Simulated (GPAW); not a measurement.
# O K ELNES/XANES of LiTiO2 (R3m) from DFT, part 3 of 4

What does one-electron theory with a core hole give for the O K edge of LiTiO2 (R3m)?

GPAW 26.7.0; X-ray absorption from dipole matrix elements to empty bands, plane-wave PAW LDA.

So far. Step 6 (Spectrum with XCH, O atom 2): Main maxima below 24 eV (height): 0.9 eV (1.16), 2.9 eV (2.00), 5.2 eV (1.62), 7.8 eV (1.49), 11.0 eV (2.02) and 18.2 eV (0.47).  Step 6 (Spectrum with XCH, O atom 2): The total-energy difference is 535.05 eV. One term is added: -8.83 eV, since the hole is spin-paired here and a spin-polarised one costs that much less in the free atom (computed apart). The photon energy is then 526.22 eV.

### Step 7. Spectrum with XCH, O atom 3

The holes are 6.9 Å apart. The excited electron is kept in the cell, where it fills the lowest empty states and screens the hole. After the field has converged, empty bands are computed with the density fixed and the dipole matrix elements are summed.

xas.py

```python
import numpy as np
from ase import Atoms
from ase.parallel import parprint, paropen
from gpaw import GPAW, PW, FermiDirac, Mixer, MixerDif, setup_paths
from gpaw.test import gen
setup_paths.insert(0, '.')
gen('O', name='fch1s', xcname='LDA', corehole=(1, 0, 1), write_xml=True)
from gpaw.mpi import world
world.barrier()

atoms = Atoms('Ti7O14Li7',
    cell=[[4.37613844, -0.84218824, -5.22609084],
     [-2.91742563, -3.36875294, -5.22609084],
     [-1.45871281, 4.21094118, -5.22609084]],
    scaled_positions=[[0.998744, 0.998744, 0.998744],
     [0.14160114, 0.57017257, 0.28445829],
     [0.57017257, 0.28445829, 0.14160114],
     [0.28445829, 0.14160114, 0.57017257],
     [0.71302971, 0.85588686, 0.42731543],
     [0.42731543, 0.71302971, 0.85588686],
     [0.85588686, 0.42731543, 0.71302971],
     [0.588551, 0.588551, 0.588551],
     [0.73140814, 0.15997957, 0.87426529],
     [0.15997957, 0.87426529, 0.73140814],
     [0.87426529, 0.73140814, 0.15997957],
     [0.30283671, 0.44569386, 0.01712243],
     [0.01712243, 0.30283671, 0.44569386],
     [0.44569386, 0.01712243, 0.30283671],
     [0.407353, 0.407353, 0.407353],
     [0.55021014, 0.97878157, 0.69306729],
     [0.97878157, 0.69306729, 0.55021014],
     [0.69306729, 0.55021014, 0.97878157],
     [0.12163871, 0.26449586, 0.83592443],
     [0.83592443, 0.12163871, 0.26449586],
     [0.26449586, 0.83592443, 0.12163871],
     [0.172018, 0.172018, 0.172018],
     [0.31487514, 0.74344657, 0.45773229],
     [0.74344657, 0.45773229, 0.31487514],
     [0.45773229, 0.31487514, 0.74344657],
     [0.88630371, 0.02916086, 0.60058943],
     [0.60058943, 0.88630371, 0.02916086],
     [0.02916086, 0.60058943, 0.88630371]],
    pbc=True)
atoms.calc = calc = GPAW(legacy_gpaw=True, mode=PW(500), xc='LDA', setups={14: 'fch1s'},
    kpts={'size': (3, 3, 3), 'gamma': True}, occupations=FermiDirac(0.1),
    charge=-1, mixer=Mixer(0.1, 5, 50), maxiter=150,
    convergence={'density': 0.0001}, txt='scf.txt')
energy = atoms.get_potential_energy() + calc.get_reference_energy()
ef = calc.get_fermi_level()
out = dict(energy=energy, fermi=ef, forces=atoms.get_forces().tolist())
parprint(f'all-electron energy {energy:.4f} eV, Fermi level {ef:.4f} eV')
ev = np.array([[calc.get_eigenvalues(k, s) for k in range(len(calc.get_ibz_k_points()))] for s in range(calc.get_number_of_spins())])
out['homo'], out['lumo'], out['counts'] = ev[ev < ef].max(), ev[ev > ef].min(), sorted(set((ev < ef).sum((0, 2)).tolist()))
out['filled'] = (ev[:, 0] < ef).sum(1).tolist()

from ase.units import Ha
from gpaw.xas import dipole_matrix_elements
nb = int(calc.get_number_of_electrons() / 2) + 198
top, nb = nb, nb + 8 + nb // 12
nscf = calc.fixed_density(kpts={'size': (4, 4, 4), 'gamma': True}, nbands=nb,
    convergence={'bands': top, 'eigenstates': 1e-5}, maxiter=60, txt='nscf.txt')
cell = atoms.cell.array
ops = [cell.T @ U.T @ np.linalg.inv(cell.T) for U in nscf.wfs.kd.symmetry.op_scc]
E = np.arange(-6, 34, 0.1)
fwhm = np.interp(E, [4, 25], [0.9, 3.5])
Y, X, zero, highest = 0, 0, 1e9, 1e9
for spin in range(nscf.get_number_of_spins()):
    wfs = nscf.wfs
    A = dipole_matrix_elements(wfs.setups[14])
    eps = np.zeros((wfs.kd.nibzkpts, nb))
    d = np.zeros((3, A.shape[1], wfs.kd.nibzkpts, nb), complex)
    for kpt in wfs.kpt_u:
        if kpt.s == spin and 14 in kpt.P_ani:
            eps[kpt.k] = kpt.eps_n * Ha
            d[:, :, kpt.k] = (kpt.weight * wfs.nspins / 2) ** 0.5 * np.inner(A, kpt.P_ani[14])
    world.sum(eps)
    world.sum(d)
    T = np.einsum('amkn,bmkn->abkn', d, d.conj()).real
    T = sum(np.einsum('ai,ijkn,bj->abkn', R, T, R) for R in ops) / len(ops)
    empty = eps > ef
    zero, highest = min(zero, eps[empty].min()), min(highest, eps[:, top - 1].min())
    lines = [(eps, T, empty)] if spin == 0 else lines + [(eps, T, empty)]
for eps, T, empty in lines:
    f = np.einsum('aakn->akn', T).reshape(3, -1)
    x = eps.ravel() - zero
    w = np.interp(x, E, fwhm) / 2.35482
    g = np.exp(-0.5 * ((E[:, None] - x) / w) ** 2) / (w * (2 * np.pi) ** 0.5)
    Y = Y + (f * empty.ravel()) @ g.T
    X = X + (f * ~empty.ravel()) @ g.T
out.update(E=E.round(2).tolist(), xas=Y.tolist(), xes=X.tolist(), zero=zero, valid=highest - zero, nk=len(eps), nb=nb)
for i in range(0, len(E), 10):
    parprint(f'{E[i]:7.2f}', *(f'{v:10.3e}' for v in Y[:, i]))
import json
with paropen('out.json', 'w') as f:
    json.dump(out, f)
```

On the command line:

```sh
$ OMP_NUM_THREADS=1 mpirun -n 4 gpaw python xas.py
```

Numbers of over 12 decimals in the logs are rounded to 6 here.

The log of the run:

```text
Input parameters:
  charge: -1
  convergence: {density: 0.0001}
  kpts: {gamma: True,
         size: (3, 3, 3)}
  maxiter: 150
  mixer: {backend: pulay,
          beta: 0.1,
          method: separate,
          nmaxold: 5,
          weight: 50}
  mode: {ecut: 500.0,
         name: pw}
  occupations: {fixmagmom: False,
                name: fermi-dirac,
                width: 0.1}
  setups: {14: fch1s}

Initialize ...

[...]
*p    :    -0.067100
*d    :     0.000000
--------------------------------

Diagonalizing with gridspacing h=0.050

state   all-electron     PAW
-------------------------------
2s:      -1.594915    -1.596334
2p:      -1.067100    -1.073375
*d:                   -0.060686
*f:                   -0.013559
-------------------------------
all-electron energy -191688.9745 eV, Fermi level 7.7256 eV
[...]
32.00  1.202e-04  1.202e-04  8.320e-05
  33.00  1.012e-04  1.012e-04  8.286e-05
[key lines of the parts left out:]
Converged after 26 iterations.
Dipole moment: (0.000001, 0.000004, -0.740415) |e|*Ang
Free energy:   -234.263704
Fermi level: 7.72565
```

Run time: 12 min. Hardware: 4 MPI ranks of Arm Neoverse V2, shared host; peak memory 1 GiB.

The O K spectrum, O atom 3, excited-electron core hole (neutral cell) (energy from the lowest empty level; intensity scaled to a mean of 1 over the first 20 eV; polarised curves are means over the symmetry-equivalent atoms):

```csv
E (eV),isotropic,ε ⊥ c,ε ∥ c
-2.0,0.00,0.00,0.00
-1.4,0.00,0.00,0.00
-0.8,0.03,0.03,0.03
-0.2,0.38,0.37,0.40
0.4,1.01,0.89,1.24
1.0,1.11,1.09,1.15
1.6,1.04,1.29,0.55
2.2,1.07,1.35,0.50
2.8,2.22,2.63,1.39
3.4,1.64,1.55,1.81
4.0,0.70,0.53,1.04
4.6,1.32,1.19,1.59
5.2,1.83,1.62,2.23
5.8,1.01,0.87,1.29
6.4,0.56,0.48,0.72
7.0,0.77,0.75,0.82
7.6,1.06,1.08,1.01
8.2,1.29,1.32,1.23
8.8,1.77,1.85,1.62
9.4,2.08,2.25,1.75
10.0,1.74,1.84,1.52
10.6,1.39,1.35,1.47
11.2,1.37,1.25,1.59
11.8,1.28,1.16,1.53
12.4,1.10,0.99,1.32
13.0,0.92,0.84,1.10
13.6,0.73,0.67,0.83
14.2,0.53,0.51,0.56
14.8,0.38,0.39,0.36
15.4,0.29,0.32,0.24
16.0,0.27,0.32,0.17
16.6,0.31,0.38,0.16
17.2,0.38,0.48,0.19
17.8,0.45,0.56,0.24
18.4,0.49,0.58,0.31
19.0,0.49,0.56,0.36
19.6,0.49,0.54,0.39
20.2,0.50,0.55,0.42
20.8,0.54,0.59,0.46
21.4,0.60,0.64,0.52
22.0,0.66,0.68,0.61
22.6,0.70,0.70,0.70
23.2,0.71,0.68,0.78
23.8,0.70,0.64,0.83
24.4,0.68,0.59,0.85
25.0,0.65,0.56,0.85
25.6,0.64,0.55,0.83
26.2,0.66,0.57,0.82
26.8,0.70,0.63,0.85
27.4,0.79,0.73,0.91
28.0,0.93,0.88,1.02
28.6,1.11,1.09,1.15
29.2,1.32,1.34,1.27
29.8,1.52,1.60,1.35
30.4,1.67,1.82,1.38
31.0,1.76,1.95,1.37
31.6,1.78,1.99,1.35
```

Main maxima below 24 eV (height): 0.8 eV (1.12), 3.0 eV (2.31), 5.1 eV (1.85), 9.4 eV (2.08) and 23.2 eV (0.71). 

The total-energy difference is 534.87 eV. With the free-atom term of -8.83 eV for this edge, the photon energy is 526.04 eV.

### Step 8. Supercell without a hole, the energy reference

The cell and mesh change for the next run, so it gets a reference energy of its own.

scf.py

```python
import numpy as np
from ase import Atoms
from ase.parallel import parprint, paropen
from gpaw import GPAW, PW, FermiDirac, Mixer, MixerDif, setup_paths
from gpaw.test import gen
setup_paths.insert(0, '.')
gen('O', name='nch1s', xcname='LDA', corehole=(1, 0, 0), write_xml=True)
from gpaw.mpi import world
world.barrier()

atoms = Atoms('Ti2O4Li2',
    cell=[[-2.91742563, 0, 0],
     [1.45871281, -2.52656471, 0],
     [1.45871281, -0.84218824, 10.45218167]],
    scaled_positions=[[0.000628, 0.999372, 0.001884],
     [0.500628, 0.499372, 0.501884],
     [0.2057245, 0.7942755, 0.6171735],
     [0.7057245, 0.2942755, 0.1171735],
     [0.2963235, 0.7036765, 0.8889705],
     [0.7963235, 0.2036765, 0.3889705],
     [0.413991, 0.586009, 0.241973],
     [0.913991, 0.086009, 0.741973]],
    pbc=True)
atoms.calc = calc = GPAW(legacy_gpaw=True, mode=PW(500), xc='LDA', setups={2: 'nch1s'},
    kpts={'size': (6, 6, 6), 'gamma': True}, occupations=FermiDirac(0.1),
    charge=0, mixer=Mixer(0.1, 5, 50), maxiter=150,
    convergence={'density': 0.0001}, txt='scf.txt')
energy = atoms.get_potential_energy() + calc.get_reference_energy()
ef = calc.get_fermi_level()
out = dict(energy=energy, fermi=ef, forces=atoms.get_forces().tolist())
parprint(f'all-electron energy {energy:.4f} eV, Fermi level {ef:.4f} eV')
ev = np.array([[calc.get_eigenvalues(k, s) for k in range(len(calc.get_ibz_k_points()))] for s in range(calc.get_number_of_spins())])
out['homo'], out['lumo'], out['counts'] = ev[ev < ef].max(), ev[ev > ef].min(), sorted(set((ev < ef).sum((0, 2)).tolist()))
out['filled'] = (ev[:, 0] < ef).sum(1).tolist()
import json
with paropen('out.json', 'w') as f:
    json.dump(out, f)
```

On the command line:

```sh
$ OMP_NUM_THREADS=1 mpirun -n 4 gpaw python scf.py
```

The log of the run:

```text
Input parameters:
  convergence: {density: 0.0001}
  kpts: {gamma: True,
         size: (6, 6, 6)}
  maxiter: 150
  mixer: {backend: pulay,
          beta: 0.1,
          method: separate,
          nmaxold: 5,
          weight: 50}
  mode: {ecut: 500.0,
         name: pw}
  occupations: {fixmagmom: False,
                name: fermi-dirac,
                width: 0.1}
  setups: {2: nch1s}

Initialize ...

[...]
--------------------------------
2s(2) :    -0.872866     1.079797
*s    :     0.127134
2p(4) :    -0.337925     0.876472
*p    :     0.662075
*d    :     0.000000
--------------------------------

Diagonalizing with gridspacing h=0.050

state   all-electron     PAW
-------------------------------
2s:      -0.872866    -0.873954
2p:      -0.337925    -0.341740
*d:                    0.050276
*f:                    0.077289
-------------------------------
all-electron energy -54921.0632 eV, Fermi level 7.5692 eV
[key lines of the parts left out:]
Converged after 19 iterations.
Dipole moment: (-0.957848, 0.553014, -1.159759) |e|*Ang
Free energy:    -62.389481
Fermi level: 7.56923
```

Elapsed: 37 s, on 4 MPI ranks; peak memory 0.26 GiB; 2.5 min of CPU time.

### Step 9. Spectrum with XCH, O atom 2

A smaller cell brings the holes closer; here they are 2.9 Å apart.

Changed against the first core-hole run: supercell atoms from 28 to 8; the field's mesh follows (3×3×3 to 6×6×6).

xas.py

```python
import numpy as np
from ase import Atoms
from ase.parallel import parprint, paropen
from gpaw import GPAW, PW, FermiDirac, Mixer, MixerDif, setup_paths
from gpaw.test import gen
setup_paths.insert(0, '.')
gen('O', name='fch1s', xcname='LDA', corehole=(1, 0, 1), write_xml=True)
from gpaw.mpi import world
world.barrier()

atoms = Atoms('Ti2O4Li2',
    cell=[[-2.91742563, 0, 0],
     [1.45871281, -2.52656471, 0],
     [1.45871281, -0.84218824, 10.45218167]],
    scaled_positions=[[0.000628, 0.999372, 0.001884],
     [0.500628, 0.499372, 0.501884],
     [0.2057245, 0.7942755, 0.6171735],
     [0.7057245, 0.2942755, 0.1171735],
     [0.2963235, 0.7036765, 0.8889705],
     [0.7963235, 0.2036765, 0.3889705],
     [0.413991, 0.586009, 0.241973],
     [0.913991, 0.086009, 0.741973]],
    pbc=True)
atoms.calc = calc = GPAW(legacy_gpaw=True, mode=PW(500), xc='LDA', setups={2: 'fch1s'},
    kpts={'size': (6, 6, 6), 'gamma': True}, occupations=FermiDirac(0.1),
    charge=-1, mixer=Mixer(0.1, 5, 50), maxiter=150,
    convergence={'density': 0.0001}, txt='scf.txt')
energy = atoms.get_potential_energy() + calc.get_reference_energy()
ef = calc.get_fermi_level()
out = dict(energy=energy, fermi=ef, forces=atoms.get_forces().tolist())
parprint(f'all-electron energy {energy:.4f} eV, Fermi level {ef:.4f} eV')
ev = np.array([[calc.get_eigenvalues(k, s) for k in range(len(calc.get_ibz_k_points()))] for s in range(calc.get_number_of_spins())])
out['homo'], out['lumo'], out['counts'] = ev[ev < ef].max(), ev[ev > ef].min(), sorted(set((ev < ef).sum((0, 2)).tolist()))
out['filled'] = (ev[:, 0] < ef).sum(1).tolist()

from ase.units import Ha
from gpaw.xas import dipole_matrix_elements
nb = int(calc.get_number_of_electrons() / 2) + 59
top, nb = nb, nb + 8 + nb // 12
nscf = calc.fixed_density(kpts={'size': (8, 8, 8), 'gamma': True}, nbands=nb,
    convergence={'bands': top, 'eigenstates': 1e-5}, maxiter=60, txt='nscf.txt')
cell = atoms.cell.array
ops = [cell.T @ U.T @ np.linalg.inv(cell.T) for U in nscf.wfs.kd.symmetry.op_scc]
E = np.arange(-6, 34, 0.1)
fwhm = np.interp(E, [4, 25], [0.9, 3.5])
Y, X, zero, highest = 0, 0, 1e9, 1e9
for spin in range(nscf.get_number_of_spins()):
    wfs = nscf.wfs
    A = dipole_matrix_elements(wfs.setups[2])
    eps = np.zeros((wfs.kd.nibzkpts, nb))
    d = np.zeros((3, A.shape[1], wfs.kd.nibzkpts, nb), complex)
    for kpt in wfs.kpt_u:
        if kpt.s == spin and 2 in kpt.P_ani:
            eps[kpt.k] = kpt.eps_n * Ha
            d[:, :, kpt.k] = (kpt.weight * wfs.nspins / 2) ** 0.5 * np.inner(A, kpt.P_ani[2])
    world.sum(eps)
    world.sum(d)
    T = np.einsum('amkn,bmkn->abkn', d, d.conj()).real
    T = sum(np.einsum('ai,ijkn,bj->abkn', R, T, R) for R in ops) / len(ops)
    empty = eps > ef
    zero, highest = min(zero, eps[empty].min()), min(highest, eps[:, top - 1].min())
    lines = [(eps, T, empty)] if spin == 0 else lines + [(eps, T, empty)]
for eps, T, empty in lines:
    f = np.einsum('aakn->akn', T).reshape(3, -1)
    x = eps.ravel() - zero
    w = np.interp(x, E, fwhm) / 2.35482
    g = np.exp(-0.5 * ((E[:, None] - x) / w) ** 2) / (w * (2 * np.pi) ** 0.5)
    Y = Y + (f * empty.ravel()) @ g.T
    X = X + (f * ~empty.ravel()) @ g.T
out.update(E=E.round(2).tolist(), xas=Y.tolist(), xes=X.tolist(), zero=zero, valid=highest - zero, nk=len(eps), nb=nb)
for i in range(0, len(E), 10):
    parprint(f'{E[i]:7.2f}', *(f'{v:10.3e}' for v in Y[:, i]))
import json
with paropen('out.json', 'w') as f:
    json.dump(out, f)
```

On the command line:

```sh
$ OMP_NUM_THREADS=1 mpirun -n 4 gpaw python xas.py
```

The log of the run:

```text
Input parameters:
  charge: -1
  convergence: {density: 0.0001}
  kpts: {gamma: True,
         size: (6, 6, 6)}
  maxiter: 150
  mixer: {backend: pulay,
          beta: 0.1,
          method: separate,
          nmaxold: 5,
          weight: 50}
  mode: {ecut: 500.0,
         name: pw}
  occupations: {fixmagmom: False,
                name: fermi-dirac,
                width: 0.1}
  setups: {2: fch1s}

Initialize ...

[...]
*p    :    -0.067100
*d    :     0.000000
--------------------------------

Diagonalizing with gridspacing h=0.050

state   all-electron     PAW
-------------------------------
2s:      -1.594915    -1.596334
2p:      -1.067100    -1.073375
*d:                   -0.060686
*f:                   -0.013559
-------------------------------
all-electron energy -54385.6345 eV, Fermi level 8.1899 eV
[...]
32.00  6.971e-05  6.971e-05  7.760e-05
  33.00  4.625e-05  4.625e-05  7.650e-05
[key lines of the parts left out:]
Converged after 34 iterations.
Dipole moment: (-1.015716, 0.586422, -1.057947) |e|*Ang
Free energy:    -77.615476
Fermi level: 8.18995
```

Run time: 3.6 min. Hardware: 4 MPI ranks; peak memory 0.68 GiB.

These settings depart from the first run's and aren't meant as converged.

Against the first run the r.m.s. difference is 41 %. Another feature, at 3.1 eV (2.17), becomes the highest below 16 eV; the one at 11.0 eV (2.02) is now at 9.6 eV (2.09).

```csv
E (eV),first run,this run
-2.0,0.00,0.00
-0.5,0.13,0.09
1.0,1.15,1.67
2.5,1.47,1.41
4.0,0.58,1.42
5.5,1.40,0.94
7.0,1.06,1.28
8.5,1.33,1.37
10.0,1.64,2.02
11.5,1.90,1.00
13.0,1.04,0.33
14.5,0.31,0.25
16.0,0.22,0.42
17.5,0.43,0.53
19.0,0.45,0.45
20.5,0.44,0.51
22.0,0.54,0.56
23.5,0.60,0.59
25.0,0.60,0.67
26.5,0.66,0.94
28.0,0.96,1.44
29.5,1.51,1.75
31.0,1.76,1.46
```

### Step 10. Supercell without a hole, the energy reference

The cell, mesh and cutoff change for the next run, so it gets a reference energy of its own.

scf.py

```python
import numpy as np
from ase import Atoms
from ase.parallel import parprint, paropen
from gpaw import GPAW, PW, FermiDirac, Mixer, MixerDif, setup_paths
from gpaw.test import gen
setup_paths.insert(0, '.')
gen('O', name='nch1s', xcname='LDA', corehole=(1, 0, 0), write_xml=True)
from gpaw.mpi import world
world.barrier()

atoms = Atoms('Ti7O14Li7',
    cell=[[4.37613844, -0.84218824, -5.22609084],
     [-2.91742563, -3.36875294, -5.22609084],
     [-1.45871281, 4.21094118, -5.22609084]],
    scaled_positions=[[0.998744, 0.998744, 0.998744],
     [0.14160114, 0.57017257, 0.28445829],
     [0.57017257, 0.28445829, 0.14160114],
     [0.28445829, 0.14160114, 0.57017257],
     [0.71302971, 0.85588686, 0.42731543],
     [0.42731543, 0.71302971, 0.85588686],
     [0.85588686, 0.42731543, 0.71302971],
     [0.588551, 0.588551, 0.588551],
     [0.73140814, 0.15997957, 0.87426529],
     [0.15997957, 0.87426529, 0.73140814],
     [0.87426529, 0.73140814, 0.15997957],
     [0.30283671, 0.44569386, 0.01712243],
     [0.01712243, 0.30283671, 0.44569386],
     [0.44569386, 0.01712243, 0.30283671],
     [0.407353, 0.407353, 0.407353],
     [0.55021014, 0.97878157, 0.69306729],
     [0.97878157, 0.69306729, 0.55021014],
     [0.69306729, 0.55021014, 0.97878157],
     [0.12163871, 0.26449586, 0.83592443],
     [0.83592443, 0.12163871, 0.26449586],
     [0.26449586, 0.83592443, 0.12163871],
     [0.172018, 0.172018, 0.172018],
     [0.31487514, 0.74344657, 0.45773229],
     [0.74344657, 0.45773229, 0.31487514],
     [0.45773229, 0.31487514, 0.74344657],
     [0.88630371, 0.02916086, 0.60058943],
     [0.60058943, 0.88630371, 0.02916086],
     [0.02916086, 0.60058943, 0.88630371]],
    pbc=True)
atoms.calc = calc = GPAW(legacy_gpaw=True, mode=PW(120), xc='LDA', setups={7: 'nch1s'},
    kpts={'size': (3, 3, 3), 'gamma': True}, occupations=FermiDirac(0.1),
    charge=0, mixer=Mixer(0.1, 5, 50), maxiter=150,
    convergence={'density': 0.0001}, txt='scf.txt')
energy = atoms.get_potential_energy() + calc.get_reference_energy()
ef = calc.get_fermi_level()
out = dict(energy=energy, fermi=ef, forces=atoms.get_forces().tolist())
parprint(f'all-electron energy {energy:.4f} eV, Fermi level {ef:.4f} eV')
ev = np.array([[calc.get_eigenvalues(k, s) for k in range(len(calc.get_ibz_k_points()))] for s in range(calc.get_number_of_spins())])
out['homo'], out['lumo'], out['counts'] = ev[ev < ef].max(), ev[ev > ef].min(), sorted(set((ev < ef).sum((0, 2)).tolist()))
out['filled'] = (ev[:, 0] < ef).sum(1).tolist()
import json
with paropen('out.json', 'w') as f:
    json.dump(out, f)
```

On the command line:

```sh
$ OMP_NUM_THREADS=1 mpirun -n 4 gpaw python scf.py
```

The log of the run:

```text
Input parameters:
  convergence: {density: 0.0001}
  kpts: {gamma: True,
         size: (3, 3, 3)}
  maxiter: 150
  mixer: {backend: pulay,
          beta: 0.1,
          method: separate,
          nmaxold: 5,
          weight: 50}
  mode: {ecut: 120.0,
         name: pw}
  occupations: {fixmagmom: False,
                name: fermi-dirac,
                width: 0.1}
  setups: {7: nch1s}

Initialize ...

[...]
2s(2) :    -0.872866     1.079797
*s    :     0.127134
2p(4) :    -0.337925     0.876472
*p    :     0.662075
*d    :     0.000000
--------------------------------

Diagonalizing with gridspacing h=0.050

state   all-electron     PAW
-------------------------------
2s:      -0.872866    -0.873954
2p:      -0.337925    -0.341740
*d:                    0.050276
*f:                    0.077289
-------------------------------
all-electron energy -191348.2253 eV, Fermi level 10.6471 eV
[key lines of the parts left out:]
Converged after 18 iterations.
Dipole moment: (-0.000000, 0.000000, -1.026254) |e|*Ang
Free energy:   +657.198439
Fermi level: 10.64709
```

The job ended after 24 s (4 MPI ranks; peak memory 0.24 GiB).

The run finished; it serves as a test, and its numbers are not taken as the result.

[end of part 3 of 4]

[Banner, clock and machine lines of the logs are left out without a mark of their own.]

[Logs are printed without paths, hosts, clocks, repeated set-up lines and the standing remarks that a program may print on its own settings, such as how far it seeks lower states.]

[Hosts, paths, dates, database ids (printed as entryN), source tags and the programs' standing remarks are cut or masked in the printed files.]

[Lists of maxima count a maximum above −3 eV only where it reaches 4 % of the highest in the window and stands out from its surroundings by 2 % of it (1.5 % where it reaches 55 %); shoulders and weaker maxima are passed over, and of the rest the first, up to two pre-edge ones and the few strongest are named.]
